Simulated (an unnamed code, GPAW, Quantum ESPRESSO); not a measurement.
# The valence band of CdSe as photoemission sees it, part 7 of 7

What would valence photoemission of CdSe look like, and what sets its shape?

unnamed code, Quantum ESPRESSO 7.5 and GPAW 26.7.0; DFT, PBEsol, plane-wave PAW, default files, scalar-relativistic (the session's first sound run).

So far. Step 4 (Quantum ESPRESSO: self-consistent run): At this level the gap is 0.55 eV on the k-mesh of the self-consistent run, which can miss the band edges. Step 7 (Quantum ESPRESSO: bands): The path shows a direct gap of 0.55 eV (valence top at Γ, conduction bottom at Γ).

The database entry behind the starting cell differs from later determinations by our own check (inner coordinate of an old entry), so it need not match the best structure at ambient conditions.

**8. The same cell in GPAW**

This step: DFT, PBEsol, PAW datasets of GPAW, plane waves, scalar-relativistic (GPAW 26.7.0).

GPAW, with its own PAW datasets and plane waves, is a further check on the main run's cell.

The input, run.py:

```python
import json
import numpy as np
from ase import Atoms
from ase.parallel import paropen
from gpaw import GPAW, PW, FermiDirac, Mixer, MixerDif, setup_paths

setup_paths.insert(0, '.')
atoms = Atoms(['Cd', 'Cd', 'Se', 'Se'],
              cell=[[4.3, 0.0, 0.0], [-2.15, 3.723909, 0.0], [0.0, 0.0, 7.02]],
              scaled_positions=[[0.666667, 0.333333, 0.5], [0.333333, 0.666667, 0.0], [0.666667, 0.333333, 0.885], [0.333333, 0.666667, 0.385]],
              pbc=(True, True, True))
params = dict(mode=PW(420),
              xc='PBEsol',
              kpts={'size': (6, 6, 4), 'gamma': True},
              occupations=FermiDirac(0.02),
              nbands=-12,
              maxiter=200,
              txt='gs.txt')
atoms.calc = calc = GPAW(**params)
atoms.get_potential_energy()
ef = calc.get_fermi_level()
nk, ns = len(calc.get_ibz_k_points()), calc.get_number_of_spins()
out = dict(free=atoms.get_potential_energy(force_consistent=True), ef=ef, nel=calc.get_number_of_electrons(), cell=atoms.cell[:], frac=atoms.get_scaled_positions(wrap=False),
           eig=[[calc.get_eigenvalues(k, s) for k in range(nk)] for s in range(ns)], forces=atoms.get_forces(apply_constraint=False))
dense = calc.fixed_density(kpts={'size': (12, 12, 6), 'gamma': True}, txt='dos.txt')
out['eig_dense'] = [[dense.get_eigenvalues(k, s) for k in range(len(dense.get_ibz_k_points()))] for s in range(ns)]
dos = dense.dos(shift_fermi_level=False)
e = ef + np.arange(-28, 12, 0.05)
out['e'], out['dos'] = e - ef, dos.raw_dos(e, width=0.1)
kpts = [[0.0, 0.0, 0.0], [0.05, 0.0, 0.0], [0.1, 0.0, 0.0], [0.15, 0.0, 0.0], ..., [0.333333, 0.333333, 0.0]]  # list cut here
bands = calc.fixed_density(kpts=kpts, symmetry='off', txt='bands.txt', convergence={'bands': -3})
out['band_e'] = [[bands.get_eigenvalues(k, s) for k in range(len(kpts))] for s in range(ns)]
with paropen('out.json', 'w') as f:
    json.dump(out, f, default=lambda a: a.tolist())
```

The run is started by

```
> gpaw-setup -f PBEsol Cd > setup.log
> gpaw-setup -f PBEsol Se > setup.log
> OMP_NUM_THREADS=1 mpirun -n 4 gpaw python run.py > run.log
```

Numbers of over 12 decimals in the logs are rounded to 6 here.

What it wrote:

```text
__  _  _
 | _ |_)|_||  |
 |__||  | ||/\| - 26.7.0

units:  Angstrom and eV
cores:  4
OpenMP: True

Versions:

Paths:

Git-hashes:

OMP_NUM_THREADS: 1

Environment variables:
  GPAW_CPUPY:          False
  GPAW_DEBUG:          False
  GPAW_MPI_BACKEND:    cgpaw
  GPAW_MPI_OPTIONS:    None
  GPAW_NO_C_EXTENSION: False
  GPAW_NO_GPU_MPI:     False
  GPAW_TRACE:          False
  GPAW_USE_GPUS:       False

Input parameters:
  mode=PW(ecut=420.0),
  kpts=MonkhorstPack(size=(6, 6, 4), gamma=True),
  maxiter=200,
  nbands=-12,
  occupations=Occupations(name='fermi-dirac', width=0.02, fixmagmom=False),
  xc=XC(name='PBEsol')

Diagonalizing LCAO Hamiltonian
Converting LCAO to pw mode

            Se

        Se  Cd

        Cd

Atoms  # Å, Bohr magnetons
|   | symbol |         x |        y |        z |    initial magnetic moments |
|---|--------|-----------|----------|----------|-----------------------------|
| 0 |     Cd |  2.150002 | 1.241302 | 3.510000 | ( 0.0000,  0.0000,  0.0000) |
| 1 |     Cd | -0.000002 | 2.482607 | 0.000000 | ( 0.0000,  0.0000,  0.0000) |
| 2 |     Se |  2.150002 | 1.241302 | 6.212700 | ( 0.0000,  0.0000,  0.0000) |
| 3 |     Se | -0.000002 | 2.482607 | 2.702700 | ( 0.0000,  0.0000,  0.0000) |

Unit cell  # Å
| periodic |         x |        y |        z |  lengths |     angles |
|----------|-----------|----------|----------|----------|------------|
|      yes |  4.300000 | 0.000000 | 0.000000 | 4.300000 |  90.000000 |
|      yes | -2.150000 | 3.723909 | 0.000000 | 4.300000 |  90.000000 |
|      yes |  0.000000 | 0.000000 | 7.020000 | 7.020000 | 120.000002 |

Number of symmetries: 1
Symmetry operations  # r_c * U_cc + t_c -> r_c
|   | kind |            matrix            |
|---|------|------------------------------|
| 0 |  E   |  1, 0, 0,  0, 1, 0,  0, 0, 1 |

BZ-sampling:
  Number of BZ points: 144
  Number of IBZ points: 76

  Monkhorst-Pack size: [6, 6, 4]
  Monkhorst-Pack shift: [0.083333, 0.083333, 0.125]

K-points  # in reciprocal-cell coordinates
|     |                                coordinates |     weight |
|-----|--------------------------------------------|------------|
|   0 | (  0.00000000,   0.00000000,   0.00000000) | 0.00694444 |
|   1 | (  0.00000000,   0.00000000,   0.25000000) | 0.01388889 |
|   2 | (  0.00000000,   0.00000000,   0.50000000) | 0.00694444 |
|   3 | (  0.00000000,   0.16666667,  -0.25000000) | 0.01388889 |
|   4 | (  0.00000000,   0.16666667,   0.00000000) | 0.01388889 |
|   5 | (  0.00000000,   0.16666667,   0.25000000) | 0.01388889 |
|   6 | (  0.00000000,   0.16666667,   0.50000000) | 0.01388889 |
|   7 | (  0.00000000,   0.33333333,  -0.25000000) | 0.01388889 |
|   8 | (  0.00000000,   0.33333333,   0.00000000) | 0.01388889 |
|   9 | (  0.00000000,   0.33333333,   0.25000000) | 0.01388889 |
| ... |                                            |            |
|  75 | (  0.50000000,   0.50000000,   0.50000000) | 0.00694444 |

Plane wave coefficients: 2208
Cutoff: 420.0 eV

Spin-components: 1 (collinear spins)
Bands:           30
Projectors:      22
Spin-degeneracy: 2
Datatype:        complex128

  Storage: CPU
  Wave functions: 79_854_720 bytes (19_963_680 per core)
  Projectors: 63_883_776 bytes (15_970_944 per core)

Parallelization:
  kpt:    4
  domain: 1
  band:   1

Density:
  Valence electrons: 36.0
  Components: 1
  Grid points: [21 21 35]
  Charge: 0.0  # |e|

Potential:
  Grid points: [21 21 35]

species:
  Cd:
    name:    Cadmium
    Z:       48.0
    valence: 12
    core:    36
    charge:  0.0  # [|e|]
    compensation charges:
      type: gauss
      rc: 0.38  # [Å]
      lmax: 2
    cutoffs:
      filter: 2.12  # [Å]
      core: 2.62  # [Å]
    projectors
    | kind |    occ | energy [eV] | rcut [Å] |
    |------|--------|-------------|----------|
    |   5s |  2.000 |      -5.696 |    1.191 |
    |   5p |  0.000 |      -1.145 |    1.228 |
    |   4d | 10.000 |     -11.735 |    1.164 |
    |    s |        |      21.516 |    1.191 |
    |    p |        |      26.066 |    1.228 |
    |    d |        |      15.476 |    1.164 |

    Using partial waves for Cd as LCAO basis

  Se:
    name:    Selenium
    Z:       34.0
    valence: 6
    core:    28
    charge:  0.0  # [|e|]
    compensation charges:
      type: gauss
      rc: 0.27  # [Å]
      lmax: 2
    cutoffs:
      filter: 1.77  # [Å]
      core: 2.67  # [Å]
    projectors
    | kind |    occ | energy [eV] | rcut [Å] |
    |------|--------|-------------|----------|
    |   4s |  2.000 |     -17.281 |    0.847 |
    |   4p |  4.000 |      -6.511 |    1.005 |
    |    s |        |       9.930 |    0.847 |
    |    p |        |      20.700 |    1.005 |
    |    d |        |       0.000 |    0.847 |

    Using partial waves for Se as LCAO basis

Reference energy: -436321.283909  # eV

eigensolver:
  PPCG
  Converge bands: occupied
  niter=2

density mixing:
  MSR1-Mixer
  Pratt-step length: 0.05
  Maximum mixing coefficient: 0.75
  Old densities: 10
  SVD Regularization: 0.005
  Good broyden scale: 1.0
  Trust region scale: 1.0
  Backstep threshold: 4.0
  History deletion threshold: 6.0
  Fourier metric: weight=20.0, sigma=0.015

occupation numbers:
  Fermi-Dirac:
    width: 0.0200  # eV

poisson solver:
  ecut: 3360.0  # eV

xc functional:
  name: PBEsol with 2 nearest neighbor stencil

convergence criteria:
- Maximum [total energy] change in last 3 cyles: 0.0005 eV / valence electron
- Maximum integral of absolute [dens]ity change: 0.0001 electrons / valence electron
- Maximum integral of absolute [eigenst]ate change: 4e-08 eV^2 / valence electron
maximum number of iterations: 200

SCF iterations
|iter     |      energy | eigst |  dens |
|---------|-------------|-------|-------|
|iter:   1|  -13.264638 | -0.68 |       |
|iter:   2|  -13.119470 | -2.55 | -1.20 |
|iter:   3|  -12.585167 | -1.52 | -1.24 |
|iter:   4|  -12.577915 | -3.40 | -1.80 |
|iter:   5|  -12.576270c| -3.79 | -2.27 |
|iter:   6|  -12.576284c| -5.22 | -3.00 |
|iter:   7|  -12.576287c| -6.50 | -3.59 |
|iter:   8|  -12.576287c| -7.35 | -4.51c|
|iter:   9|  -12.576287c| -7.72c| -4.78c|

Converged in 9 steps
Energy contributions relative to reference atoms: (reference = -436321.283909)

Energy contributions:
  Kinetic:          35.160053
  Coulomb:         -31.942680
  Zero:              0.186405
  External:          0.000000
  Xc:              -15.980065
  Entropy:          -0.000000
  Spinorbit:         0.000000
  ----------------------------
  Free energy:     -12.576287
  Extrapolated:    -12.576287

dipole moment: (0.000008, 0.000009, -18.354296)  # |e|*Ang

Fermi level: 3.796
Eigenvalues  # (at kpt = [0.000, 0.000, 0.000])
| band index |      eig [eV] | occ [0-2] |
|------------|---------------|-----------|
|          0 |        -9.124 |     2.000 |
|        ... |               |           |
|         10 |        -3.939 |     2.000 |
|         11 |        -3.659 |     2.000 |
|         12 |        -0.805 |     2.000 |
|         13 |         2.768 |     2.000 |
|         14 |         2.768 |     2.000 |
|         15 |         3.487 |     2.000 |
|         16 |         3.501 |     2.000 |
|         17 |         3.501 |     2.000 |
|         18 |         4.073 |     0.000 |
|         19 |         5.506 |     0.000 |
|         20 |         9.282 |     0.000 |
|         21 |         9.282 |     0.000 |
|         22 |         9.533 |     0.000 |
|         23 |        10.406 |     0.000 |
|         24 |        10.406 |     0.000 |
|         25 |        11.068 |     0.000 |
|        ... |               |           |
|         29 |        13.731 |     0.000 |

Gap: 0.571 eV
Transition (v -> c):
  (s=0, k=0, n=17, [0.00, 0.00, 0.00]) -> (s=0, k=0, n=18, [0.00, 0.00, 0.00])
No difference between direct/indirect transitions

Forces  # eV/Ang
|        x |        y |        z |
|----------|----------|----------|
| -0.00003 |  0.00002 |  0.26533 |  # Cd   0
|  0.00003 | -0.00001 |  0.26515 |  # Cd   1
| -0.00003 |  0.00002 | -0.26537 |  # Se   2
|  0.00003 | -0.00002 | -0.26514 |  # Se   3

  Init:     1.536  # ╸
  Forces:   0.286  #

Max RSS: 466.008  # MiB
```

Hardware: 4 MPI ranks of Arm Neoverse N1, shared host.

Numbers from this step:

| Item | Value |
| --- | --- |
| free energy | -12.58 eV |
| Fermi energy | 3.796 eV |
| gap on the path | 0.5713 eV |
| least direct gap on the path | 0.5713 eV |
| gap from the DOS mesh | 0.5713 eV |

Electronic bands along the path, in eV, zero at the valence-band maximum; v1 is the highest filled band, c1 the lowest empty one:

```
    point     v4     v3     v2     v1    c1    c2    c3    c4
        Γ  -0.73  -0.01   0.00   0.00  0.57  2.00  5.78  5.78
  halfway  -2.21  -1.37  -0.46  -0.44  2.52  3.34  5.09  5.79
        M  -2.62  -1.90  -1.27  -0.85  3.13  3.20  4.70  6.05
  halfway  -2.71  -2.19  -1.44  -1.34  3.86  4.17  4.55  6.02
        K  -3.13  -1.83  -1.83  -1.82  4.26  4.74  4.74  6.95
  halfway  -2.54  -1.73  -0.78  -0.57  2.97  4.00  5.03  5.41
        Γ  -0.73  -0.01   0.00   0.00  0.57  2.00  5.78  5.78
  halfway  -0.63  -0.63  -0.12  -0.12  1.63  2.11  5.58  5.87
        A  -0.38  -0.38  -0.38  -0.38  2.23  2.23  5.70  5.70
  halfway  -1.38  -1.38  -0.94  -0.94  3.29  3.29  4.86  4.86
        L  -1.41  -1.41  -1.32  -1.32  2.87  2.87  4.69  4.69
  halfway  -2.07  -2.07  -1.15  -1.15  3.40  3.40  5.14  5.14
        H  -2.54  -2.54  -1.08  -1.08  3.70  3.70  5.79  5.79
  halfway  -1.40  -1.40  -1.25  -1.25  3.67  3.67  4.85  4.85
        A  -0.38  -0.38  -0.38  -0.38  2.23  2.23  5.70  5.70
jump to L  -1.41  -1.41  -1.32  -1.32  2.87  2.87  4.69  4.69
  halfway  -2.14  -1.76  -1.08  -1.03  2.72  3.25  5.05  5.09
        M  -2.62  -1.90  -1.27  -0.85  3.13  3.20  4.70  6.05
jump to H  -2.54  -2.54  -1.08  -1.08  3.70  3.70  5.79  5.79
  halfway  -2.97  -2.05  -1.46  -1.46  4.24  4.24  4.71  6.29
        K  -3.13  -1.83  -1.83  -1.82  4.26  4.74  4.74  6.95
```

The DOS has structure finer than the step of the table below, so its rows give means over 0.5 eV, whole bins alone (the curve runs from -13.8 to 7.99 eV). Peaks (eV: height): -12.21: 13.8, -7.51: 41.1, -1.11: 5.4.

Table of DOS by E, zero at the valence-band maximum; means over each step:

```
E (eV)  DOS (states/eV/cell)
 -13.5                     0
 -13.0               0.00718
 -12.5                  3.57
 -12.0                  4.42
 -11.5                     0
 -11.0                     0
 -10.5                     0
 -10.0                     0
  -9.5                     0
  -9.0                     0
  -8.5                     0
  -8.0                  7.79
  -7.5                  27.8
  -7.0                  4.43
  -6.5               0.00104
  -6.0                     0
  -5.5                     0
  -5.0                     0
  -4.5                 0.694
  -4.0                  3.91
  -3.5                  1.67
  -3.0                  1.06
  -2.5                  2.23
  -2.0                  3.15
  -1.5                  3.99
  -1.0                  4.85
  -0.5                  2.06
   0.0                 0.382
   0.5               0.00452
   1.0                0.0268
   1.5                0.0800
   2.0                 0.227
   2.5                 0.755
   3.0                  2.23
   3.5                  2.89
   4.0                  1.29
   4.5                  1.10
   5.0                  4.20
   5.5                  2.33
   6.0                  2.69
   6.5                  3.77
   7.0                  2.65
   7.5                  3.28
```

**9. Cross-check between programs**

Each program ran the same cell and functional with its own potentials and basis. Levels are from each run's zero of energy.

```
            quantity  unnamed   QE  GPAW
gap on the path (eV)    0.58  0.55  0.57
```

**10. What came out**

```json
{"least gap on the mesh and the path": "0.58 eV", "strongest listed peak within 13 eV of the zero, at 1486.7 eV": "7.6 eV binding, mostly Cd 4d", "strongest listed peak within 13 eV of the zero, at 21.2 eV": "1.1 eV binding, mostly Se 4p", "Cd 4d centre of the filled part": "-7.49 eV (10.0 states an atom)", "PBEsol (37 s on 4 threads)": "gap 0.58 eV, highest Al Kα peak within 13 eV at 7.6 eV (Cd 4d)", "spin–orbit (4.4 min on 4 threads)": "gap 0.46 eV, highest Al Kα peak within 13 eV at 7.5 eV (Cd 4d)", "qe": "gap 0.55 eV, highest Al Kα peak within 13 eV at 7.6 eV (Cd 4d)"}
```

CdSe is an insulator or semiconductor at the base level (gap 0.58 eV), and its valence spectrum changes with photon energy as the shells' cross sections do. At 21.2 eV the valence spectrum has its highest listed peaks within 10.7 eV at 1.1 eV (Se 4p), 3.9 eV (Se 4p) and 7.6 eV (Cd 4d). At 1486.7 eV the valence spectrum has its highest listed peak within 13 eV at 7.6 eV (Cd 4d). The shell named is the one with most of the intensity, cross sections included, not always the one with most states there. In the main run, from 1486.7 eV towards hard X-rays the Se 4s share grows by 22 points, as its cross section falls more slowly with photon energy than those of the shells it gains on. With spin-orbit coupling on, the gap on the path moves from 0.58 to 0.46 eV. The plane-wave programs agree on the gap on the path to 0.03 eV. At 21.2 eV the area is led by Se 4p (77 %), at 5950 eV by Cd 4d (48 %). Kohn–Sham levels aren't quasiparticle energies, so peak positions are approximate. Semilocal functionals underbind filled localised shells, so the Cd 4d peak should lie deeper in a measurement, and spin–orbit coupling splits d and f lines of heavy atoms. Each run has its own recipe for the spectra (widths, photon energies, in some runs the light), so peak heights and places can differ between runs for that reason too. Semilocal Kohn–Sham gaps are too small as a rule.

[Logs are printed without paths, hosts, clocks, repeated set-up lines and the standing remarks that a program may print on its own settings, such as how far it seeks lower states.]

[Hosts, paths, dates, database ids (printed as entryN), source tags and the programs' standing remarks are cut or masked in the printed files.]

[Maps of the electrostatic potential energy from the unnamed code leave out the sawtooth potential of an applied field or a dipole correction, so their vacuum need not be flat; work functions include it.]

[Peak lists hold at most the 14 tallest peaks of each spectrum; further lines can be left out.]
